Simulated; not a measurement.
# Angle-resolved view of the (110) face of fcc Ca (8-atom slab), part 2 of 2

Aim: the bands that angle-resolved photoemission would see on the (110) face of fcc Ca (8-atom slab), and the vacuum level.

DFT, PBEsol, plane-wave PAW, default files, scalar-relativistic.

So far, work function, upper face (eV): step 2 (relaxing the atoms) 2.83.

## Step 3: Bands by layer

The main run: bands along the zone's path, each state's share in the top and middle regions, the DOS and the planar potential.

input.yaml

```yaml
crystal:
  lattice:
    - [5.5884, 0.0, 0.0]
    - [0.0, 3.951595536, 0.0]
    - [0.0, 0.0, 29.8305843759]
  atoms:
    - { symbol: Ca, position: [1.0, 0.0, 0.7210531861] }
    - { symbol: Ca, position: [0.5, 0.5, 0.659590373] }
    - { symbol: Ca, position: [1.0, 0.0, 0.5962724483] }
    - { symbol: Ca, position: [0.5, 0.5, 0.533116981] }
    - { symbol: Ca, position: [1.0, 0.0, 0.466883019] }
    - { symbol: Ca, position: [0.5, 0.5, 0.4037275517] }
    - { symbol: Ca, position: [1.0, 0.0, 0.340409627] }
    - { symbol: Ca, position: [0.5, 0.5, 0.2789468139] }
kpoints:
  mp_grid: { grid: [8, 10, 1] }
scf:
  occupations: { method: fermi_dirac, width: 0.05 }
  n_extra_bands: 20
hamiltonian:
  xc: pbesol
  pseudopotentials: { kind: paw }
output:
  forces: true
  write_potential: true
  volumetric_format: []
  efg: { contact_densities: true }
  dos:
    projected: true
    de: 0.05
    e_range: [-30, 12]
    method: { smearing: { sigma: 0.15, scheme: gaussian } }
  eigenstates:
    kpoints:
      - [0.5, 0.0, 0.0]
      - [0.45, 0.0, 0.0]
      - [0.4, 0.0, 0.0]
      - [0.35, 0.0, 0.0]
      - [0.3, 0.0, 0.0]
      - [0.25, 0.0, 0.0]
      # [... 40 more points ...]
      - [0.5, 0.07142857, 0.0]
      - [0.5, 0.03571429, 0.0]
    e_range: [-8.0, 4.0]
    unfold:
      supercell_matrix: [[1, 0, 0], [0, 1, 0], [0, 0, 1]]
      layers:
        axis: 3
        edges: [0.144857, 0.372068, 0.406878, 0.593122, 0.627931, 0.855143]
```

Run with:

```console
> dft run input.yaml --threads 4 --pin off --max-ram 10240MiB --backend cpu --events-out ev --progress --plain --runs-dir out
```

Numbers of over 12 decimals in the logs are rounded to 6 here.

The log of the run:

```text
[...]
Crystal: 8 atoms, lattice volume = 658.752 Å³
Basis set: ecut = 420 eV, 12941 PW (Γ), exchange–correlation on 80×54×400 points (8 copies of the dense FFT grid, shifted against one another)
Bands: 60, of which v1, the nominal top of the filled ones, is band 40 counted from 1 (39 counted from 0)
Symmetry: 8 space group operations
[...]
k-points: 30 of 80
[...]
SCF iter   1: F=—  HF=-14348.298596 eV  |F-HF|=—  |Δ(HF+E_count)|=         —  Δρ=2.21e-3  dr2=1.14e0  ethr=1.77e-3  ⟨swp⟩=14.5  Hψ=11498  notcnv=0  defer=40
[...]
SCF iter   8: F=-14348.262937 eV  HF=-14348.262938 eV  |F-HF|=2.84e-8  |Δ(HF+E_count)|=   1.54e-7  Δρ=2.10e-6  dr2=5.05e-8  ethr=1.25e-10  ⟨swp⟩=28.5  Hψ=13855  notcnv=0
SCF 1 converged in 8 iterations: F = -14348.262937 eV  dr2 = 5.05e-8
[...]
NSCF: frozen V_eff on 48 k-points
[...]
SCF converged after 8 iterations
Free energy (F): -14348.262937 eV
[...]
Internal energy: -14348.165272 eV  (E = F + TS)
E sigma→0 (E₀):  -14348.214105 eV
Entropy (-TS):   -0.097666 eV (-12.208 meV/atom)
Fermi energy:    1.202211 eV
[...]
--- Forces (eV/Å), atoms counted from 1 ---
  atom   1  Ca     0.00000000     0.00000000     0.00308198
  atom   2  Ca     0.00000000     0.00000000    -0.00253095
  atom   3  Ca     0.00000000     0.00000000     0.00715534
  atom   4  Ca     0.00000000     0.00000000    -0.08599648
  atom   5  Ca     0.00000000     0.00000000     0.08599648
  atom   6  Ca     0.00000000     0.00000000    -0.00715534
  atom   7  Ca     0.00000000     0.00000000     0.00253095
  atom   8  Ca     0.00000000     0.00000000    -0.00308198
  max |Σ_I F_I| component: 5.20e-18 eV/Å
--- PAW observables at the nuclei: V_zz in 10²¹ V/m², potentials from the cell's mean, atoms counted from 1 ---
  atom   1  Ca V_zz =    -1.460543   η = 0.8945   by run symmetry: allowed
            electrostatic potential = -2204.854340 V   contact ρ = 41147.906848 e/Å³
  atom   2  Ca V_zz =    +1.178835   η = 0.3824   by run symmetry: allowed
            electrostatic potential = -2205.590148 V   contact ρ = 41145.659339 e/Å³
  atom   3  Ca V_zz =    +0.336881   η = 0.9491   by run symmetry: allowed
            electrostatic potential = -2205.664659 V   contact ρ = 41145.663115 e/Å³
  atom   4  Ca V_zz =    -0.495360   η = 0.9414   by run symmetry: allowed
            electrostatic potential = -2205.596767 V   contact ρ = 41145.709626 e/Å³
  atom   5  Ca V_zz =    -0.495360   η = 0.9414   by run symmetry: allowed
            electrostatic potential = -2205.596767 V   contact ρ = 41145.709626 e/Å³
  atom   6  Ca V_zz =    +0.336881   η = 0.9491   by run symmetry: allowed
            electrostatic potential = -2205.664659 V   contact ρ = 41145.663115 e/Å³
  atom   7  Ca V_zz =    +1.178835   η = 0.3824   by run symmetry: allowed
            electrostatic potential = -2205.590148 V   contact ρ = 41145.659339 e/Å³
  atom   8  Ca V_zz =    -1.460543   η = 0.8945   by run symmetry: allowed
            electrostatic potential = -2204.854340 V   contact ρ = 41147.906848 e/Å³
--- Band table (eV; the first three rows and the last of 30) ---
  k-point 0: bands = [... 36 lower, 0.0535, 0.7935, 0.8798, 1.0995, 1.4841, 1.5593, 1.7904, 1.8803, ... 16 higher]
  k-point 1: bands = [... 36 lower, 0.1391, 0.8809, 0.9460, 1.1598, 1.5420, 1.5982, 1.8046, 1.8559, ... 16 higher]
  k-point 2: bands = [... 36 lower, 0.3743, 1.0956, 1.1199, 1.2908, 1.6568, 1.6721, 1.7867, 1.8021, ... 16 higher]
  k-point 29: bands = [... 36 lower, 0.9639, 0.9639, 1.0265, 1.0265, 1.1988, 1.1988, 1.2413, 1.2413, ... 16 higher]
```

The job ended after 31 s (4 threads of Intel Xeon Platinum 8488C (Sapphire Rapids), shared host; peak memory 2 GiB).

This step gave:

```yaml
free_energy: -14348.2629 eV
energy_at_zero_smearing: -14348.2141 eV
smearing_term_ts: 0.09767 eV
fermi_energy: 1.202 eV
zero_of_energy: Fermi level
share_of_occupied_states_in_no_projected_shell: 0.0623 of the occupied states in the window
dos_at_the_fermi_level: 11.38 states/eV/cell
work_function_upper_face: 2.847 eV
work_function_lower_face: 2.847 eV
```

A(k,E), total over k along the path and E. Zero: Fermi level.

Values in eV⁻¹, 12 rows by 16 columns, each cell a mean:
```
 8.3  8.1  6.1  4.5  5.9  7.1  6.2  4.9  5.3  5.8  5.5  5.3  7.3 10.0 11.0  8.7
 5.5  5.8  8.1  9.9 10.7 11.2 13.1 14.0 13.3 10.1  7.5  7.8 10.7  9.2  6.7  5.9
 3.2  3.0  4.0  4.7  4.5  4.2  4.6  3.0  2.9  5.9 10.1 10.5  6.1  3.4  2.7  3.0
 2.0  3.2  3.2  1.7  1.4  1.4  1.8  4.6  4.7  5.1  5.2  4.7  4.2  3.4  2.5  2.3
 3.3  2.8  1.2  1.1  1.3  1.4  1.6  2.4  2.5  1.7  0.3  0.3  2.8  4.5  3.9  2.8
 3.6  1.5  1.3  1.2  1.3  1.6  2.1  0.5  0.1  0.1  0.1  0.1  0.1  1.0  3.3  4.6
 0.6  2.1  1.7  1.8  1.7  1.9  0.4  0.1  0.0  0.0  0.0  0.0  0.0  0.1  0.1  0.2
 0.1  0.1  0.9  1.2  0.8  0.1  0.0  0.0  0.0  0.0  0.0  0.0  0.0  0.0  0.0  0.0
 0.0  0.0  0.0  0.0  0.0  0.0  0.0  0.0  0.0  0.0  0.0  0.0  0.0  0.0  0.0  0.0
 0.0  0.0  0.0  0.0  0.0  0.0  0.0  0.0  0.0  0.0  0.0  0.0  0.0  0.0  0.0  0.0
 0.0  0.0  0.0  0.0  0.0  0.0  0.0  0.0  0.0  0.0  0.0  0.0  0.0  0.0  0.0  0.0
 0.0  0.0  0.0  0.0  0.0  0.0  0.0  0.0  0.0  0.0  0.0  0.0  0.0  0.0  0.0  0.0
```
Columns: k along the path (Å⁻¹) from 0 to 2.71; rows upwards: E (eV) from -7.7 to 1.92.

A(k,E), top over k along the path and E. Zero: Fermi level.

Values in eV⁻¹, 12 rows by 16 columns, each cell a mean:
```
2.9 2.4 1.8 1.3 1.8 2.3 1.7 1.2 1.2 1.5 1.7 1.7 2.5 3.0 3.4 3.1
1.5 1.6 2.3 2.6 2.8 2.9 3.5 3.8 3.6 2.9 2.3 2.4 2.9 2.6 1.9 1.7
1.0 0.9 1.2 1.4 1.3 1.1 1.2 0.9 0.9 1.5 2.4 2.5 1.6 0.9 0.8 0.9
0.5 0.9 0.8 0.4 0.4 0.4 0.4 1.1 1.3 1.3 1.2 1.1 1.2 0.9 0.6 0.5
1.0 0.6 0.3 0.3 0.3 0.4 0.5 0.6 0.4 0.3 0.1 0.1 0.5 1.1 1.2 0.9
0.9 0.5 0.4 0.3 0.4 0.5 0.5 0.1 0.0 0.0 0.0 0.0 0.0 0.2 0.7 1.1
0.1 0.5 0.5 0.6 0.5 0.4 0.1 0.0 0.0 0.0 0.0 0.0 0.0 0.0 0.0 0.0
0.0 0.0 0.1 0.2 0.1 0.0 0.0 0.0 0.0 0.0 0.0 0.0 0.0 0.0 0.0 0.0
0.0 0.0 0.0 0.0 0.0 0.0 0.0 0.0 0.0 0.0 0.0 0.0 0.0 0.0 0.0 0.0
0.0 0.0 0.0 0.0 0.0 0.0 0.0 0.0 0.0 0.0 0.0 0.0 0.0 0.0 0.0 0.0
0.0 0.0 0.0 0.0 0.0 0.0 0.0 0.0 0.0 0.0 0.0 0.0 0.0 0.0 0.0 0.0
0.0 0.0 0.0 0.0 0.0 0.0 0.0 0.0 0.0 0.0 0.0 0.0 0.0 0.0 0.0 0.0
```
Columns: k along the path (Å⁻¹) from 0 to 2.71; rows upwards: E (eV) from -7.7 to 1.92.

A(k,E), middle over k along the path and E. Zero: Fermi level.

Ten even steps from '0' (0.0 eV⁻¹) to '9' (6.0 eV⁻¹), each cell a mean:
```
234322222322220013332223347632
323432212234446764321122453334
333335677656799853222345664332
222234444556533368644456421122
112111111333210002589963111111
000112221001232222222222220000
112220000000122221233321212211
121100000001012443310023112111
212110001100101000000001321122
220000100010010000000000023211
200110001001100000000000000133
011000000011000000000000000000
001110001100000000000000000000
000001110000000000000000000000
000000000000000000000000000000
000000000000000000000000000000
000000000000000000000000000000
000000000000000000000000000000
000000000000000000000000000000
000000000000000000000000000000
000000000000000000000000000000
000000000000000000000000000000
```
Columns: k along the path (Å⁻¹) from 0 to 2.71; rows upwards: E (eV) from -7.7 to 1.92.

Peaks of A(k,E) at the labelled points: for each region the eleven nearest the zero at most, each over 6 % of that point's highest, and the highest may be left out; weight and spread sum the levels within three half widths or 0.3 eV, so near peaks share levels. Peaks of the spectral function, the first 40 of 119 rows:

```tsv
point	weight on	E (eV)	A (1/eV)	weight near the peak	rms spread of levels (eV)
X	total	-2.28	13.16	2	0
X	total	-1.74	12.73	2	0
X	total	-1.16	12.9	2	0
X	total	0.02	12.91	2	0
X	total	0.44	13.03	2	0
X	total	0.86	13.53	2	0
X	total	1.18	14.91	4	0.063
X	total	1.3	14.8	4	0.063
X	total	1.86	16.04	8	0.111
X	total	1.96	18.12	10	0.122
X	top	-2.62	1.949	0.293	0
X	top	-2.28	4.065	0.625	0
X	top	-1.74	4.003	0.631	0
X	top	-1.16	2.993	0.462	0
X	top	0.02	3.936	0.61	0
X	top	0.44	4.305	0.665	0
X	top	0.86	3.822	0.566	0
X	top	1.3	6.316	1.209	0.051
X	top	1.86	6.721	2.515	0.109
X	top	1.96	6.606	2.665	0.117
X	middle	-2.62	6.95	1.092	0
X	middle	-2.28	2.556	0.37	0
X	middle	-1.74	4.222	0.664	0
X	middle	-1.16	5.104	0.794	0
X	middle	0.02	3.108	0.478	0
X	middle	0.44	3.624	0.555	0
X	middle	0.86	4.104	0.603	0
X	middle	1.18	7.311	1.143	0.015
Γ	total	-1.14	6.339	1	0
Γ	total	-0.4	8.441	3	0.129
Γ	total	-0.32	8.449	3	0.129
Γ	total	-0.1	7.217	2	0.11
Γ	total	0.3	9.22	3	0.13
Γ	total	0.34	9.356	3	0.13
Γ	total	0.7	15.39	6	0.141
Γ	total	0.78	11.41	8	0.167
Γ	total	1.04	17.82	6	0.15
Γ	total	1.28	7.556	4	0.117
Γ	total	1.62	7.544	2	0.083
Γ	top	-2.06	1.627	0.255	0
```

The DOS has structure finer than the step of the table below, so its rows give means over 1 eV, whole bins alone (the curve runs from -25.7 to 1.73 eV). Peaks (eV: height): total -23.7: 40.1, -22.9: 114, 0.6: 21.2; Ca 3d* 0.7: 20.8; Ca 4s -1.0: 5.05; Ca 4p -1.9: 0.0360; Ca 3p -23.7: 40.1, -22.9: 114.

* holds the states left over by the projection beside any projected weight of its own. Table of DOS by E, zero at the Fermi level; means over each step; values in states/eV/cell:

```tsv
E (eV)	total	Ca 3d*	Ca 4s	Ca 4p	Ca 3p
-25	0	0	0	0	0
-24	10.3	0	0.0128	0	10.3
-23	37.6	0	0.0661	0	37.6
-22	0.0346	0	3.0e-5	0	0.0345
-21	0	0	0	0	0
-20	0	0	0	0	0
-19	0	0	0	0	0
-18	0	0	0	0	0
-17	0	0	0	0	0
-16	0	0	0	0	0
-15	0	0	0	0	0
-14	0	0	0	0	0
-13	0	0	0	0	0
-12	0	0	0	0	0
-11	0	0	0	0	0
-10	0	0	0	0	0
-9	0	0	0	0	0
-8	0	0	0	0	0
-7	0	0	0	0	0
-6	0	0	0	0	0
-5	0	0	0	0	0
-4	0.390	0.00172	0.387	0.00153	0
-3	2.06	0.0289	2.01	0.0168	0
-2	3.54	0.193	3.32	0.0293	0
-1	5.81	1.19	4.60	0.0222	0
0	10.6	8.32	2.26	0.00513	0
1	18.8	18.4	0.377	0.00204	0
```

Simulated valence spectra by photon energy, shown to 13 eV, since a deeper line would dwarf them at some energies; the 100 % can be that line's tail at the edge; this run's widths, added to any smearing of the DOS itself: Gaussian 0.2 eV, Lorentzian 0.1 eV plus 0.05 an eV of depth. Intensity against binding energy, zero at the Fermi level; values in % of the maximum within 13 eV:

```tsv
binding energy (eV)	21.2 eV	40.8 eV	100 eV	1486.7 eV	5950 eV
-1.0	0.923	1.02	1.27	3.21	1.83
-0.5	2.82	2.92	3.19	4.92	3.35
0.0	72.1	72.1	71.7	38.0	30.5
0.5	52.3	52.6	55.3	88.9	86.0
1.0	27.3	27.9	32.0	99.6	99.7
1.5	13.2	13.8	17.4	79.9	80.5
2.0	7.55	8.06	11.4	69.2	69.8
2.5	4.46	4.83	7.50	54.3	54.5
3.0	2.76	2.98	5.00	40.5	40.2
3.5	1.62	1.75	3.15	27.0	26.2
4.0	0.575	0.702	1.37	10.5	8.78
4.5	0.221	0.376	0.812	4.97	2.79
5.0	0.144	0.307	0.723	4.21	1.85
5.5	0.106	0.278	0.700	4.03	1.52
6.0	0.0827	0.265	0.701	4.03	1.36
6.5	0.0668	0.259	0.716	4.13	1.29
7.0	0.0553	0.260	0.740	4.28	1.27
7.5	0.0467	0.264	0.772	4.49	1.27
8.0	0.0400	0.272	0.811	4.73	1.30
8.5	0.0346	0.282	0.857	5.01	1.34
9.0	0.0303	0.295	0.910	5.34	1.40
9.5	0.0268	0.311	0.971	5.71	1.47
10.0	0.0238	0.330	1.04	6.13	1.56
10.5	0.0214	0.352	1.12	6.60	1.66
11.0	0.0193	0.378	1.21	7.14	1.78
11.5	-	0.407	1.31	7.75	1.92
12.0	-	0.441	1.42	8.45	2.08
12.5	-	0.480	1.55	9.25	2.27
```

Maxima picked by a test of local sharpness, so broad peaks and shoulders can be missing; peaks within 0.45 eV of a curve's cut are left out. Valence peaks, by row:

```tsv
photon energy (eV)	binding energy (eV)	height (% of the maximum within 13 eV)	main shell	its share (%)
21.2	0.15	100	Ca 3d*	97.2
40.8	23.15	102.1	Ca 3p	99.96
40.8	0.15	100	Ca 3d*	96.61
100	23.05	342.2	Ca 3p	99.98
100	0.15	100	Ca 3d*	93.81
1487	23	2172	Ca 3p	99.97
1487	0.95	100	Ca 4s	95.24
5950	23	524.2	Ca 3p	99.86
5950	1	100	Ca 4s	99.33
```

The planar mean, electrostatic potential oscillates, so the rows of the table below give means over windows of 1.94 Å about each position, cut where the curve ends. Its maxima inside the range that stand out by 2 % of the span (Å: eV): 9.2: -1.51, 11.0: -1.09, 13.0: -1.15, 14.9: -0.755, 16.9: -1.15, 18.8: -1.09, 20.6: -1.51. Its minima: 8.4: -5.09, 10.1: -4.76, 12.1: -4.77, 13.9: -4.75, 16.0: -4.75, 17.7: -4.77, 19.7: -4.76, 21.5: -5.09.

From the Fermi level. The planar mean, electrostatic potential by z; means over each step:

```tsv
z (Å)	planar mean, electrostatic potential (eV)
0.97	2.85
2.91	2.85
4.85	2.80
6.79	1.42
8.73	-3.23
10.67	-2.92
12.61	-2.99
14.55	-2.72
16.49	-2.98
18.43	-2.94
20.37	-3.28
22.31	-1.08
24.25	2.66
26.19	2.84
28.13	2.85
```

Sums over each group's atoms; left-over states aren't shared out by site. Site centres, by row:

```tsv
group	element	shell	occupied states	centre of occupied part (eV)	centre up to the window's top (eV)
layer 1	Ca	4s	1.506	-1.531	-1.302
layer 1	Ca	3p	5.992	-23.64	-23.64
layer 1	Ca	4p	0.006051	-1.707	-1.524
layer 2	Ca	4s	1.491	-1.777	-1.587
layer 2	Ca	3p	5.989	-22.94	-22.94
layer 2	Ca	4p	0.009824	-1.842	-1.748
layer 3	Ca	4s	1.511	-1.797	-1.656
layer 3	Ca	3p	5.988	-22.87	-22.87
layer 3	Ca	4p	0.01058	-1.942	-1.826
middle	Ca	4s	3.001	-1.792	-1.641
middle	Ca	3p	11.98	-22.93	-22.93
middle	Ca	4p	0.02069	-1.91	-1.796
other layers	Ca	4s	4.508	-1.702	-1.512
other layers	Ca	3p	17.97	-23.15	-23.15
other layers	Ca	4p	0.02645	-1.851	-1.726
```

Window up to 1.7 eV. Shell moments, by row:

```tsv
element	shell	occupied states an atom	centre of occupied part (eV)	rms width of occupied part (eV)	centre up to the window's top (eV)	rms width up to the window's top (eV)
Ca	4s	1.502	-1.724	1.985	-1.544	2.002
Ca	3p	5.989	-23.09	0.3356	-23.09	0.3356
Ca	3d*	0.4981	-0.4878	0.5258	0.7446	0.6619
```

The spectra weight each projected shell by its atomic cross section (Dirac–Hartree–Slater) and angular factor, for linear light with the analyser at 10° from the polarisation. Broadening, on top of any smearing of the DOS itself: a Gaussian of 0.2 eV and a Lorentzian of 0.1 eV plus 0.05 times the binding energy (full widths), Fermi edge at 300 K. Each atom is damped by exp[−depth/(λ cos θ)], θ = 45° from the normal, λ from the universal curve. Curves are cut 10 eV under the photon energy, above any shell that the free atom's threshold puts out of reach, or at the lower edge of the window: 11.2 eV at 21.2 eV, 25.7 eV at 40.8 eV, 25.7 eV at 100 eV, 25.7 eV at 1486.7 eV and 25.7 eV at 5950 eV. A star in tables and legends marks shells that hold the states left over by the projection (6.2 % of the filled ones), a stand-in for orbitals that the files don't project on. Dipole terms alone, which is rough above 3 keV; no background, satellites or final-state effects.

How the area divides among the shells (%):

```tsv
shell	21.2 eV	40.8 eV	100 eV	1486.7 eV	5950 eV
Ca 4s	13.8	4.0	2.7	4.7	17.6
Ca 3p	0.0	73.5	89.2	95.2	82.4
Ca 3d*	86.2	22.5	8.1	0.2	0.0
```

Regions along c: top from 18.7 to 25.5 Å, middle from 12.1 to 17.7 Å.

States with weight above 0.08 nearest the zero at X of the zone, within the window kept, -3.9 to 2.0 eV (levels that the program groups as degenerate share a row):

```tsv
E (eV)	weight, total	weight, top	weight, middle
-2.28	2.00	0.62	0.37
-1.73	2.00	0.63	0.66
-1.16	2.00	0.46	0.79
0.01	2.00	0.61	0.48
0.43	2.00	0.67	0.56
0.86	2.00	0.57	0.60
1.18	2.00	0.24	1.12
1.31	2.00	0.96	0.02
1.85	2.00	0.90	0.16
1.96	2.00	0.79	0.32
```

States with weight above 0.08 nearest the zero at Γ of the zone, within the window kept, -3.9 to 2.0 eV (levels that the program groups as degenerate share a row):

```tsv
E (eV)	weight, total	weight, top	weight, middle
-0.41	1.00	0.14	0.57
-0.32	1.00	0.34	0.26
-0.10	1.00	0.34	0.15
0.28	1.00	0.29	0.25
0.36	1.00	0.34	0.28
0.59	1.00	0.08	0.68
0.68	1.00	0.27	0.25
0.70	1.00	0.34	0.17
0.79	1.00	0.03	0.81
0.93	1.00	0.23	0.44
```

States with weight above 0.08 nearest the zero at Y of the zone, within the window kept, -3.9 to 2.0 eV (levels that the program groups as degenerate share a row):

```tsv
E (eV)	weight, total	weight, top	weight, middle
-1.20	2.00	0.60	0.38
-0.78	2.00	0.52	0.85
-0.34	2.00	0.59	0.60
0.53	2.00	0.64	0.50
0.55	2.00	0.95	0.04
0.64	2.00	0.34	0.81
0.81	2.00	0.32	1.19
0.91	2.00	0.72	0.36
1.09	2.00	0.28	1.00
1.28	2.00	0.22	1.29
```

States with weight above 0.08 nearest the zero at S of the zone, within the window kept, -3.9 to 2.0 eV (levels that the program groups as degenerate share a row):

```tsv
E (eV)	weight, total	weight, top	weight, middle
-0.94	2.00	0.31	1.08
-0.56	2.00	0.61	0.35
-0.24	2.00	0.42	0.81
-0.18	2.00	0.43	0.72
0.00	2.00	0.36	1.07
0.04	2.00	0.60	0.76
0.41	2.00	0.66	0.56
0.59	2.00	0.51	0.67
0.84	2.00	0.70	0.41
1.13	2.00	0.65	0.56
```

The largest force component on a free atom is 0.007 eV/Å, so the atoms are at rest for these settings too. At the Fermi level the DOS is 11.38 states/eV a cell.

## Step 4: Outcome

```
work function          : 2.85 eV
states held at the top : 0.55 eV at Y (47 % on each face); 1.05 eV at Γ (47 % on each face); 1.31 eV at X (48 % on each face)
```

In words: The Fermi level of the (110) face of fcc Ca (8-atom slab) lies 2.85 eV below the vacuum. 3 levels of weight over 0.3 between −3.0 and 2.0 eV at the labelled points keep to the outer layers (over 36 % in the top region, under 6 % in the middle), as surface states do (in so thin a slab a quantum-well level with a node in the middle can look the same); of these the nearest to the zero is at 0.55 eV (Y), an empty state that only inverse or two-photon photoemission would see. At 21.2 eV the valence spectrum has its highest listed peak within 10.8 eV at 0.1 eV (Ca 3d*). At 1486.7 eV the valence spectrum has its highest listed peak within 13 eV at 0.9 eV (Ca 4s), and the deeper Ca 3p line at 23.0 eV is higher still (without the spin–orbit splitting that a measurement shows). The shell named is the one with most of the intensity, cross sections included, not always the one with most states there. In the main run, from 1486.7 eV towards hard X-rays the Ca 4s share grows by 13 points, as its cross section falls more slowly with photon energy than those of the shells it gains on. Small or evenly spaced maxima in the DOS and spectra can be ripples of the k-mesh or the slab's few quantum-well levels. The slab's own atoms span 13.2 Å, so bulk bands appear as a few quantum-well levels, and states of the two faces can mix.

[Logs are printed without paths, hosts, clocks, repeated set-up lines and the standing remarks that a program may print on its own settings, such as how far it seeks lower states.]

[Hosts, paths, dates, database ids (printed as entryN), source tags and the programs' standing remarks are cut or masked in the printed files.]

[Maps of the electrostatic potential energy from the program leave out the sawtooth potential of an applied field or a dipole correction, so their vacuum need not be flat; work functions include it.]
